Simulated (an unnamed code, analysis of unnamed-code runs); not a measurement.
# A hop of H in MgH2 (P4_2/mnm), charge +1, part 2 of 3

Aim: the barrier of one jump in MgH2 (P4_2/mnm) at charge +1: V_H hop (2.7 Å). The model is a cell of 72 host atoms with 1 H taken out; H is the atom that moves.

unnamed code; plane-wave PAW DFT, PBEsol; nudged elastic band between two relaxed defect structures at fixed charge in a uniform background.

So far: Starting point; Relaxation of the start point, charge +1; Relaxation of the end point, charge +1.

## Step 4: Nudged elastic band, charge +1

5 movable images are laid between the ends on a pair-potential path, which keeps atoms from colliding in the first guess. Each image feels the true force across the path and a spring force along it. The highest image is set to climb to the top of the path.

This step: plane-wave PAW DFT, PBEsol; nudged elastic band between two relaxed defect structures at fixed charge in a uniform background.

qp1.neb/input.yaml

```yaml
crystal:
  lattice:
    - [8.95437031, 0.0, 0.0]
    - [0.0, 8.95437031, 0.0]
    - [0.0, 0.0, 9.0232221]
  atoms:
    - { symbol: Mg, position: [0.24873837, 0.25028459, 0.16658058] }
    - { symbol: Mg, position: [0.00710563, -0.00705808, 0.00044533] }
    - { symbol: H, position: [0.34720174, 0.34832621, 0.00049624] }
    - { symbol: H, position: [0.40054963, 0.09720622, 0.16819283] }
    - { symbol: H, position: [0.15293908, 0.15026841, 0.00021641] }
    - { symbol: H, position: [0.09841734, 0.40394566, 0.16846243] }
    - { symbol: Mg, position: [0.2468654, 0.25002328, 0.50027481] }
    - { symbol: Mg, position: [-0.00499088, 0.00500134, 0.33132121] }
    - { symbol: H, position: [0.34667833, 0.35633859, 0.33667283] }
    - { symbol: H, position: [0.3995271, 0.0979204, 0.50027678] }
    - { symbol: H, position: [0.15142043, 0.1534347, 0.33323394] }
    - { symbol: H, position: [0.09184031, 0.39873117, 0.50024082] }
    - { symbol: Mg, position: [0.24896782, 0.25044762, 0.83412176] }
    - { symbol: Mg, position: [-0.00489837, 0.00502038, 0.66958626] }
    - { symbol: H, position: [0.34623896, 0.35725959, 0.66377801] }
    - { symbol: H, position: [0.40063317, 0.09750175, 0.83254036] }
    - { symbol: H, position: [0.15203, 0.15302277, 0.66740582] }
    - { symbol: H, position: [0.09876116, 0.40396628, 0.83255759] }
    - { symbol: Mg, position: [0.25427932, 0.7459529, 0.16880282] }
    - { symbol: Mg, position: [0.00028017, 0.5012719, 0.00050399] }
    - { symbol: H, position: [0.34979755, 0.84396185, 0.00041435] }
    - { symbol: H, position: [0.40654274, 0.59389901, 0.17120162] }
    - { symbol: H, position: [0.15605501, 0.65035442, 0.00035644] }
    - { symbol: H, position: [0.10164621, 0.89906899, 0.17279307] }
    - { symbol: Mg, position: [0.22855603, 0.77153536, 0.50040563] }
    - { symbol: Mg, position: [-0.00091529, 0.5001545, 0.33405813] }
    - { symbol: H, position: [0.35423466, 0.83916018, 0.34182858] }
    - { symbol: H, position: [0.16073024, 0.64620197, 0.34123116] }
    - { symbol: H, position: [0.08629087, 0.91353183, 0.50044563] }
    - { symbol: Mg, position: [0.25417658, 0.74583336, 0.83194556] }
    - { symbol: Mg, position: [-0.0007237, 0.49988235, 0.66677579] }
    - { symbol: H, position: [0.35387344, 0.8394247, 0.65956154] }
    - { symbol: H, position: [0.4061843, 0.59353528, 0.82958775] }
    - { symbol: H, position: [0.16097833, 0.64583499, 0.65896919] }
    - { symbol: H, position: [0.10110843, 0.89852701, 0.82812953] }
    - { symbol: Mg, position: [0.75454606, 0.24529504, 0.16413105] }
    - { symbol: Mg, position: [0.49882069, -0.00019716, 0.00030911] }
    - { symbol: H, position: [0.85200449, 0.34577707, 0.00068757] }
    - { symbol: H, position: [0.90437056, 0.09549829, 0.1637748] }
    - { symbol: H, position: [0.65427242, 0.14810071, 9.177e-05] }
    - { symbol: H, position: [0.60385235, 0.39612432, 0.1532235] }
    - { symbol: Mg, position: [0.75089452, 0.24916585, 0.50038815] }
    - { symbol: Mg, position: [0.50023055, 0.00080725, 0.33402515] }
    - { symbol: H, position: [0.84016393, 0.35285151, 0.33345594] }
    - { symbol: H, position: [0.90002572, 0.10003505, 0.50047429] }
    - { symbol: H, position: [0.64816942, 0.15869876, 0.33315009] }
    - { symbol: H, position: [0.59155976, 0.40836262, 0.50037982] }
    - { symbol: Mg, position: [0.75480023, 0.24555176, 0.83666318] }
    - { symbol: Mg, position: [0.49995116, 0.00100152, 0.66677912] }
    - { symbol: H, position: [0.84136462, 0.35195151, 0.66761985] }
    - { symbol: H, position: [0.90456151, 0.09569055, 0.83710642] }
    - { symbol: H, position: [0.64721641, 0.15995816, 0.66735265] }
    - { symbol: H, position: [0.6039991, 0.39625572, 0.84758089] }
    - { symbol: Mg, position: [0.74952444, 0.75105604, 0.16667561] }
    - { symbol: Mg, position: [0.49675963, 0.50328911, 0.00038468] }
    - { symbol: H, position: [0.84981948, 0.84706237, 0.0005784] }
    - { symbol: H, position: [0.90253084, 0.59939312, 0.16828503] }
    - { symbol: H, position: [0.6516729, 0.65288306, 0.00026165] }
    - { symbol: H, position: [0.59606445, 0.90130724, 0.16822401] }
    - { symbol: Mg, position: [0.75007412, 0.75329319, 0.50051424] }
    - { symbol: Mg, position: [0.51898988, 0.48093431, 0.31769947] }
    - { symbol: H, position: [0.84696124, 0.84809737, 0.33331904] }
    - { symbol: H, position: [0.90217697, 0.60064891, 0.50053722] }
    - { symbol: H, position: [0.64281667, 0.65380554, 0.33700099] }
    - { symbol: H, position: [0.60135532, 0.90830362, 0.50057052] }
    - { symbol: Mg, position: [0.74975217, 0.75129404, 0.83418511] }
    - { symbol: Mg, position: [0.51912037, 0.48098859, 0.68307495] }
    - { symbol: H, position: [0.84651455, 0.84873616, 0.66758415] }
    - { symbol: H, position: [0.90281572, 0.59947105, 0.8326028] }
    - { symbol: H, position: [0.64366011, 0.65336496, 0.66406678] }
    - { symbol: H, position: [0.59616001, 0.90170408, 0.83237891] }
total_charge: 1
basis:
  ecutwfc: 420
  xc_grid: 2
hamiltonian:
  xc: pbesol
kpoints:
  mp_grid: { grid: [1, 1, 1], shift: [0.25, 0.25, 0.25] }
scf:
  occupations: { method: fixed }
  max_iter: 100
output:
  forces: true
neb:
  images: 5
  f_tol: 0.04
  climbing: true
  initial_path: idpp
  max_iterations: 45
  order_check: false
  final_atoms:
    - { symbol: Mg, position: [0.25108683, 0.25010962, 0.16697626] }
    - { symbol: Mg, position: [0.00055686, 0.00131694, 0.00070124] }
[... 22 atom lines left out ...]
    - { symbol: Mg, position: [0.23068528, 0.73071557, 0.48421827] }
[... 1 atom line left out ...]
    - { symbol: H, position: [0.34345994, 0.84366791, 0.33773298] }
    - { symbol: H, position: [0.14620439, 0.64598628, 0.31949553] }
    - { symbol: H, position: [0.10697171, 0.90372006, 0.50330296] }
    - { symbol: Mg, position: [0.23049852, 0.7308464, 0.84938331] }
[... 1 atom line left out ...]
    - { symbol: H, position: [0.40368879, 0.60704995, 0.50326563] }
    - { symbol: H, position: [0.4039214, 0.60773734, 0.82998024] }
    - { symbol: H, position: [0.15776989, 0.65772475, 0.666803] }
[... 14 atom lines left out ...]
    - { symbol: Mg, position: [0.52107787, 0.02122051, 0.66709564] }
[... 15 atom lines left out ...]
    - { symbol: H, position: [0.58873549, 0.89559569, 0.50815628] }
[... 1 atom line left out ...]
    - { symbol: Mg, position: [0.50329781, 0.5004445, 0.66679814] }
[... 2 atom lines left out ...]
    - { symbol: H, position: [0.65820008, 0.64910314, 0.66672187] }
    - { symbol: H, position: [0.58934411, 0.89623708, 0.82615962] }
```

Command:

```bash
$ dft run input.yaml --threads 4 --pin off --max-ram 7536MiB --backend cpu --events-out ev --progress --plain --runs-dir out
```

Numbers of over 12 decimals in the logs are rounded to 6 here.

Output:

```text
[...]
Warning: neb: disabling space-group detection — the band's intermediate images generally break the endpoint symmetry, so the full k-mesh is solved, and no spatial operation symmetrises the density, except that a semilocal band can use its path's symmetry [...]
[...]
parallel-image band execution: 2 concurrent image workers
NEB image 0
Crystal: 71 atoms, lattice volume = 723.489 Å³
Basis set: ecut = 420 eV, 14111 PW (Γ), exchange–correlation on 120×120×128 points (8 copies of the dense FFT grid, shifted against one another)
Bands: 214, of which v1, the nominal top of the filled ones, is band 143 counted from 1 (142 counted from 0)
Symmetry: 1 space group operations
k-points: 1
[...]
SCF iter   1: F=—  HF=-46641.363047 eV  |F-HF|=—  |Δ(HF+E_count)|=         —  Δρ=1.04e-2  dr2=6.43e-1  ethr=1.77e-3  ⟨swp⟩=6.0  Hψ=605  notcnv=0  defer=68
[...]
SCF iter   7: F=-46641.078244 eV  HF=-46641.078244 eV  |F-HF|=2.72e-9  |Δ(HF+E_count)|=   5.73e-7  Δρ=1.12e-6  dr2=1.56e-8  ethr=3.50e-11  ⟨swp⟩=5.0  Hψ=571  notcnv=0
SCF 1 converged in 7 iterations: F = -46641.078244 eV  dr2 = 1.56e-8
[...]
NSCF: frozen V_eff on 1 k-points
NEB image 6
SCF iter   1: F=—  HF=-46641.351768 eV  |F-HF|=—  |Δ(HF+E_count)|=         —  Δρ=1.04e-2  dr2=6.40e-1  ethr=1.77e-3  ⟨swp⟩=6.0  Hψ=605  notcnv=0  defer=68
[...]
SCF iter   7: F=-46641.068037 eV  HF=-46641.068037 eV  |F-HF|=2.79e-9  |Δ(HF+E_count)|=   5.53e-7  Δρ=1.10e-6  dr2=1.54e-8  ethr=3.50e-11  ⟨swp⟩=5.0  Hψ=552  notcnv=0
SCF 2 converged in 7 iterations: F = -46641.068037 eV  dr2 = 1.54e-8
[...]
NEB end point (image 0): max|allowed force component| = 8.399e-3 eV/Å (the criterion of neb.relax_end_points is 1.000e-2)
NEB end point (image 6): max|allowed force component| = 5.454e-3 eV/Å (the criterion of neb.relax_end_points is 1.000e-2)
NEB image 1
SCF iter   1: F=—  HF=-46641.162535 eV  |F-HF|=—  |Δ(HF+E_count)|=         —  Δρ=1.04e-2  dr2=6.44e-1  ethr=1.77e-3  ⟨swp⟩=6.0  Hψ=605  notcnv=0  defer=68
[...]
SCF iter   7: F=-46640.876978 eV  HF=-46640.876978 eV  |F-HF|=1.61e-9  |Δ(HF+E_count)|=   4.18e-7  Δρ=1.08e-6  dr2=1.47e-8  ethr=3.50e-11  ⟨swp⟩=4.0  Hψ=551  notcnv=0
SCF 3 converged in 7 iterations: F = -46640.876978 eV  dr2 = 1.47e-8
NEB image 2
SCF iter   1: F=—  HF=-46640.833676 eV  |F-HF|=—  |Δ(HF+E_count)|=         —  Δρ=1.03e-2  dr2=6.34e-1  ethr=1.77e-3  ⟨swp⟩=5.0  Hψ=605  notcnv=0  defer=69
[...]
SCF iter   7: F=-46640.548309 eV  HF=-46640.548309 eV  |F-HF|=2.60e-9  |Δ(HF+E_count)|=   1.53e-7  Δρ=1.02e-6  dr2=1.20e-8  ethr=3.50e-11  ⟨swp⟩=4.0  Hψ=551  notcnv=0
SCF 4 converged in 7 iterations: F = -46640.548309 eV  dr2 = 1.20e-8
NEB image 3
SCF iter   1: F=—  HF=-46640.651718 eV  |F-HF|=—  |Δ(HF+E_count)|=         —  Δρ=1.03e-2  dr2=6.26e-1  ethr=1.77e-3  ⟨swp⟩=5.0  Hψ=605  notcnv=0  defer=69
[...]
SCF iter   7: F=-46640.367369 eV  HF=-46640.367369 eV  |F-HF|=1.31e-9  |Δ(HF+E_count)|=   7.20e-8  Δρ=8.83e-7  dr2=9.17e-9  ethr=3.50e-11  ⟨swp⟩=4.0  Hψ=548  notcnv=0
SCF 5 converged in 7 iterations: F = -46640.367369 eV  dr2 = 9.17e-9
NEB image 4
SCF iter   1: F=—  HF=-46640.781927 eV  |F-HF|=—  |Δ(HF+E_count)|=         —  Δρ=1.03e-2  dr2=6.29e-1  ethr=1.77e-3  ⟨swp⟩=5.0  Hψ=707  notcnv=0  defer=69
[...]
SCF iter   7: F=-46640.497133 eV  HF=-46640.497133 eV  |F-HF|=2.23e-9  |Δ(HF+E_count)|=   2.14e-7  Δρ=1.11e-6  dr2=9.43e-9  ethr=3.50e-11  ⟨swp⟩=5.0  Hψ=552  notcnv=0
SCF 6 converged in 7 iterations: F = -46640.497133 eV  dr2 = 9.43e-9
NEB image 5
SCF iter   1: F=—  HF=-46641.120137 eV  |F-HF|=—  |Δ(HF+E_count)|=         —  Δρ=1.04e-2  dr2=6.39e-1  ethr=1.77e-3  ⟨swp⟩=6.0  Hψ=707  notcnv=0  defer=68
[...]
SCF iter   7: F=-46640.835871 eV  HF=-46640.835871 eV  |F-HF|=2.47e-9  |Δ(HF+E_count)|=   4.66e-7  Δρ=1.23e-6  dr2=1.27e-8  ethr=3.50e-11  ⟨swp⟩=4.0  Hψ=644  notcnv=0
SCF 7 converged in 7 iterations: F = -46640.835871 eV  dr2 = 1.27e-8
NEB iter   1: max|band force component| = 6.390e-1 eV/Å  barrier→ = 0.7109 eV  barrier← = 0.7007 eV  Δτ_max = 0.2000 Å  (49 SCF iters)
NEB image 1
[...]
iter 1 solved again at ethr=1.09e-4 eV; its pass at ethr=3.10e-3 eV (dr2=3.12e-1 eV) is discarded
[...]
SCF iter   7: F=-46640.935891 eV  HF=-46640.935891 eV  |F-HF|=5.36e-9  |Δ(HF+E_count)|=   3.92e-8  Δρ=8.58e-7  dr2=6.55e-9  ethr=3.50e-11  ⟨swp⟩=4.0  Hψ=510  notcnv=0
SCF 8 converged in 7 iterations: F = -46640.935891 eV  dr2 = 6.55e-9
NEB image 2
[...]
SCF iter   7: F=-46640.721353 eV  HF=-46640.721353 eV  |F-HF|=4.18e-9  |Δ(HF+E_count)|=   1.03e-8  Δρ=8.95e-7  dr2=6.56e-9  ethr=3.50e-11  ⟨swp⟩=4.0  Hψ=505  notcnv=0
SCF 9 converged in 7 iterations: F = -46640.721353 eV  dr2 = 6.56e-9
NEB image 3
[...]
SCF iter   6: F=-46640.582703 eV  HF=-46640.582703 eV  |F-HF|=5.39e-9  |Δ(HF+E_count)|=   3.51e-7  Δρ=3.87e-6  dr2=9.17e-8  ethr=3.50e-11  ⟨swp⟩=4.0  Hψ=647  notcnv=0
SCF 10 converged in 6 iterations: F = -46640.582703 eV  dr2 = 9.17e-8
NEB image 4
[...]
SCF iter   7: F=-46640.699521 eV  HF=-46640.699521 eV  |F-HF|=4.88e-9  |Δ(HF+E_count)|=   1.05e-9  Δρ=9.18e-7  dr2=7.12e-9  ethr=3.50e-11  ⟨swp⟩=4.0  Hψ=542  notcnv=0
SCF 11 converged in 7 iterations: F = -46640.699521 eV  dr2 = 7.12e-9
NEB image 5
[...]
SCF iter   6: F=-46640.913561 eV  HF=-46640.913561 eV  |F-HF|=4.20e-8  |Δ(HF+E_count)|=   7.09e-7  Δρ=3.52e-6  dr2=9.77e-8  ethr=3.50e-11  ⟨swp⟩=4.0  Hψ=647  notcnv=0
SCF 12 converged in 6 iterations: F = -46640.913561 eV  dr2 = 9.77e-8
NEB iter   2: max|band force component| = 4.529e-1 eV/Å  barrier→ = 0.4955 eV  barrier← = 0.4853 eV  CI = image 3  Δτ_max = 0.1997 Å  (33 SCF iters)
NEB image 1
[...]
SCF iter   6: F=-46640.995518 eV  HF=-46640.995518 eV  |F-HF|=9.75e-10  |Δ(HF+E_count)|=   1.61e-7  Δρ=1.84e-6  dr2=2.19e-8  ethr=3.50e-11  ⟨swp⟩=4.0  Hψ=614  notcnv=0
SCF 13 converged in 6 iterations: F = -46640.995518 eV  dr2 = 2.19e-8
NEB image 2
[...]
SCF iter   6: F=-46640.778464 eV  HF=-46640.778464 eV  |F-HF|=6.35e-9  |Δ(HF+E_count)|=   1.14e-7  Δρ=1.77e-6  dr2=1.69e-8  ethr=3.50e-11  ⟨swp⟩=4.0  Hψ=617  notcnv=0
SCF 14 converged in 6 iterations: F = -46640.778464 eV  dr2 = 1.69e-8
NEB image 3
[...]
SCF 30 converged in 5 iterations: F = -46640.708754 eV  dr2 = 9.64e-9
NEB image 4
[...]
SCF iter   5: F=-46640.776619 eV  HF=-46640.776619 eV  |F-HF|=6.33e-10  |Δ(HF+E_count)|=   6.17e-8  Δρ=7.32e-7  dr2=3.85e-9  ethr=3.50e-11  ⟨swp⟩=3.0  Hψ=504  notcnv=0
SCF 31 converged in 5 iterations: F = -46640.776619 eV  dr2 = 3.85e-9
NEB image 5
[...]
SCF iter   5: F=-46640.962229 eV  HF=-46640.962229 eV  |F-HF|=3.13e-10  |Δ(HF+E_count)|=   2.51e-8  Δρ=4.69e-7  dr2=1.52e-9  ethr=1.64e-11  ⟨swp⟩=2.0  Hψ=510  notcnv=0
SCF 32 converged in 5 iterations: F = -46640.962229 eV  dr2 = 1.52e-9
NEB image 1
[...]
NEB image 2
[...]
NEB image 4
[...]
NEB image 5
[...]
NEB image 3
[...]
the band table was solved once a step of the walk had ended and its energy, with any forces and stress, was formed, with the checks that follow a solve (1035 applications of the Hamiltonian). They found nothing against the state; [...]
NEB iter   6: max|band force component| = 2.167e-2 eV/Å  barrier→ = 0.3695 eV  barrier← = 0.3593 eV  CI = image 3  Δτ_max = 0.0000 Å  (25 SCF iters)
SCF converged after 5 iterations
Free energy (F): -46640.708754 eV
[...]
Internal energy: -46640.708754 eV  (E = F + TS)
E sigma→0 (E₀):  -46640.708754 eV
Fermi energy:    1.998621 eV
[...]
--- Forces (eV/Å), atoms counted from 1 ---
  atom   1  Mg    -0.00249533     0.00062108    -0.00021116
  atom   2  Mg     0.00300668    -0.00502113    -0.00132397
  [... 22 atoms left out ...]
  atom  25  Mg     0.00364927    -0.00050520     0.00014221
  [... 1 atom left out ...]
  atom  27  H      0.00064834    -0.00209017    -0.00541468
  [... 2 atoms left out ...]
  atom  30  Mg    -0.00315618     0.01067468    -0.00786064
  [... 1 atom left out ...]
  atom  32  H     -0.01382859     0.00246977    -0.00303437
  atom  33  H     -0.00485155    -0.00685642    -0.00980795
  atom  34  H      0.00698889    -0.00123132     0.00469880
  [... 14 atoms left out ...]
  atom  49  Mg    -0.00250806     0.00864723    -0.00806854
  [... 15 atoms left out ...]
  atom  65  H     -0.00066158    -0.00253694    -0.00002875
  [... 1 atom left out ...]
  atom  67  Mg     0.00040965    -0.00537396     0.00753818
  [... 2 atoms left out ...]
  atom  70  H      0.00162263    -0.00834189     0.00315109
  [... 1 atom left out ...]
  max |Σ_I F_I| component: 2.86e-5 eV/Å
--- Band table (eV) ---
[...]
this run last wrote the band of iteration 6 to <dir>
--- NEB band (7 images, 6 band iterations, 187 SCF iterations) ---
  forward barrier  = 0.369490 eV
  backward barrier = 0.359283 eV
  climbing image's point = of an order that was not read
  energies are F+E_penalty+E_count in eV, relative to image 0
  image     s (Å)  Δ vs image 0  max|band force component| (eV/Å)
      0    0.0000      0.000000                                 —
      1    0.5411      0.076274                          1.266e-2
      2    1.0822      0.278865                          2.167e-2
  *   3    1.6233      0.369490                          1.320e-2
      4    2.1323      0.301625                          1.330e-2
      5    2.6413      0.116015                          4.517e-3
      6    3.1502      0.010207                                 —
  climbing-image geometry (image 3):
  cell:  # Å, volume = 723.4887 Å³
    - [8.95437031, 0.0, 0.0]
    - [0.0, 8.95437031, 0.0]
    - [0.0, 0.0, 9.0232221]
  atoms:
    - { symbol: Mg, position: [0.251278, 0.250057, 0.166439] }
    - { symbol: Mg, position: [0.006794, -0.001770, -0.000827] }
    - { symbol: H, position: [0.351071, 0.345648, 0.000534] }
    - { symbol: H, position: [0.400941, 0.095432, 0.166245] }
    - { symbol: H, position: [0.155993, 0.151145, -0.001308] }
    - { symbol: H, position: [0.096050, 0.398600, 0.168421] }
    - { symbol: Mg, position: [0.249550, 0.252033, 0.501029] }
    - { symbol: Mg, position: [-0.000120, 0.004203, 0.332088] }
    - { symbol: H, position: [0.348742, 0.354670, 0.336338] }
    - { symbol: H, position: [0.393681, 0.085661, 0.506930] }
    - { symbol: H, position: [0.154984, 0.153146, 0.334027] }
    - { symbol: H, position: [0.094518, 0.401958, 0.500365] }
    - { symbol: Mg, position: [0.252241, 0.253601, 0.832666] }
    - { symbol: Mg, position: [-0.001357, 0.007848, 0.667504] }
    - { symbol: H, position: [0.343742, 0.365381, 0.663775] }
    - { symbol: H, position: [0.397331, 0.089887, 0.823425] }
    - { symbol: H, position: [0.150732, 0.160070, 0.667187] }
    - { symbol: H, position: [0.098475, 0.405001, 0.835255] }
    - { symbol: Mg, position: [0.253793, 0.747359, 0.166615] }
    - { symbol: Mg, position: [-0.004884, 0.495130, 0.003382] }
    - { symbol: H, position: [0.344358, 0.840894, -0.004431] }
    - { symbol: H, position: [0.406873, 0.593951, 0.168424] }
    - { symbol: H, position: [0.145980, 0.647378, 0.009231] }
    - { symbol: H, position: [0.099373, 0.899587, 0.169193] }
    - { symbol: Mg, position: [0.226601, 0.749331, 0.493137] }
    - { symbol: Mg, position: [-0.003823, 0.494869, 0.333011] }
    - { symbol: H, position: [0.345897, 0.842141, 0.334513] }
    - { symbol: H, position: [0.157889, 0.639735, 0.331932] }
    - { symbol: H, position: [0.102341, 0.913624, 0.502360] }
    - { symbol: Mg, position: [0.236676, 0.728363, 0.840094] }
    - { symbol: Mg, position: [-0.004737, 0.496963, 0.667595] }
    - { symbol: H, position: [0.402513, 0.715741, 0.600004] }
    - { symbol: H, position: [0.398598, 0.596531, 0.845756] }
    - { symbol: H, position: [0.138191, 0.656952, 0.666678] }
    - { symbol: H, position: [0.112444, 0.904622, 0.825708] }
    - { symbol: Mg, position: [0.747527, 0.239187, 0.164848] }
    - { symbol: Mg, position: [0.493797, -0.004242, -0.003146] }
    - { symbol: H, position: [0.844993, 0.344119, 0.002874] }
    - { symbol: H, position: [0.903069, 0.095384, 0.165003] }
    - { symbol: H, position: [0.648459, 0.146980, -0.005874] }
    - { symbol: H, position: [0.602435, 0.394950, 0.158459] }
    - { symbol: Mg, position: [0.748902, 0.254097, 0.499421] }
    - { symbol: Mg, position: [0.496512, -0.004996, 0.332668] }
    - { symbol: H, position: [0.838569, 0.349189, 0.331486] }
    - { symbol: H, position: [0.900477, 0.100693, 0.498755] }
    - { symbol: H, position: [0.642524, 0.156463, 0.336875] }
    - { symbol: H, position: [0.589093, 0.417732, 0.504371] }
    - { symbol: Mg, position: [0.750209, 0.252985, 0.834681] }
    - { symbol: Mg, position: [0.516866, 0.005895, 0.663864] }
    - { symbol: H, position: [0.844044, 0.349106, 0.666275] }
    - { symbol: H, position: [0.903760, 0.099006, 0.835645] }
    - { symbol: H, position: [0.652682, 0.162006, 0.665761] }
    - { symbol: H, position: [0.597081, 0.404426, 0.831356] }
    - { symbol: Mg, position: [0.751928, 0.752863, 0.167196] }
    - { symbol: Mg, position: [0.503402, 0.498391, -0.000169] }
    - { symbol: H, position: [0.851439, 0.849535, -0.000193] }
    - { symbol: H, position: [0.900151, 0.596726, 0.169399] }
    - { symbol: H, position: [0.654730, 0.652839, 0.001437] }
    - { symbol: H, position: [0.596951, 0.902689, 0.164951] }
    - { symbol: Mg, position: [0.754437, 0.752286, 0.501418] }
    - { symbol: Mg, position: [0.516281, 0.488695, 0.320678] }
    - { symbol: H, position: [0.851092, 0.848161, 0.334126] }
    - { symbol: H, position: [0.903427, 0.598337, 0.497994] }
    - { symbol: H, position: [0.644847, 0.658663, 0.336512] }
    - { symbol: H, position: [0.605700, 0.907754, 0.499179] }
    - { symbol: Mg, position: [0.755673, 0.750270, 0.835324] }
    - { symbol: Mg, position: [0.499660, 0.518368, 0.674964] }
    - { symbol: H, position: [0.853708, 0.850049, 0.668421] }
    - { symbol: H, position: [0.903919, 0.596742, 0.836284] }
    - { symbol: H, position: [0.663949, 0.652111, 0.668966] }
    - { symbol: H, position: [0.590854, 0.893146, 0.827096] }
```

The job ended after 2.5 min (4 threads of Arm Neoverse V2, shared host; peak memory 1.9 GiB).

In the SCF lines HF is the Harris–Foulkes energy and dr2 the Hartree energy of the density residual, in eV; the loop may stop once dr2 is under the threshold and the program's other checks hold. Hψ counts applications of the Hamiltonian.

The path, image by image:

```tsv
image	path (Å)	energy (eV)	H32: x, y, z (Å)
0	0.000	0.0000	3.169, 7.517, 5.951
1	0.541	0.0763	3.356, 7.193, 5.841
2	1.082	0.2789	3.508, 6.804, 5.663
3	1.623	0.3695	3.604, 6.409, 5.414
4	2.132	0.3016	3.668, 6.084, 5.085
5	2.641	0.1160	3.694, 5.762, 4.759
6	3.150	0.0102	3.615, 5.436, 4.541
```

Read from the output:

```
free energy      : -46640.7088 eV
barrier forward  : 0.3695 eV
barrier backward : 0.3593 eV
end less start   : 0.01021 eV
hop length       : 2.553 Å
```

Track of the atom that was set to move:

```tsv
image	x (Å)	y (Å)	z (Å)	nearest neighbour	distance (Å)
0	3.169	7.517	5.951	Mg	1.921
1	3.356	7.193	5.841	Mg	1.923
2	3.508	6.804	5.663	Mg	1.902
3	3.604	6.409	5.414	Mg	1.871
4	3.668	6.084	5.085	Mg	1.857
5	3.694	5.762	4.759	Mg	1.889
6	3.615	5.436	4.541	Mg	1.912
```

The band met its tolerance of 0.04 eV/Å after 6 iterations, with image 3 on top (the start counts as 0). H32, which moves farthest between the ends, has 3 Mg at 1.92 to 1.98 Å nearest at the start and 2 Mg at 1.87 to 2.08 Å at the top.

(Continued in part 3 of 3.)

[Logs are printed without paths, hosts, clocks, repeated set-up lines and the standing remarks that a program may print on its own settings, such as how far it seeks lower states.]

[Hosts, paths, dates, database ids (printed as entryN), source tags and the programs' standing remarks are cut or masked in the printed files.]
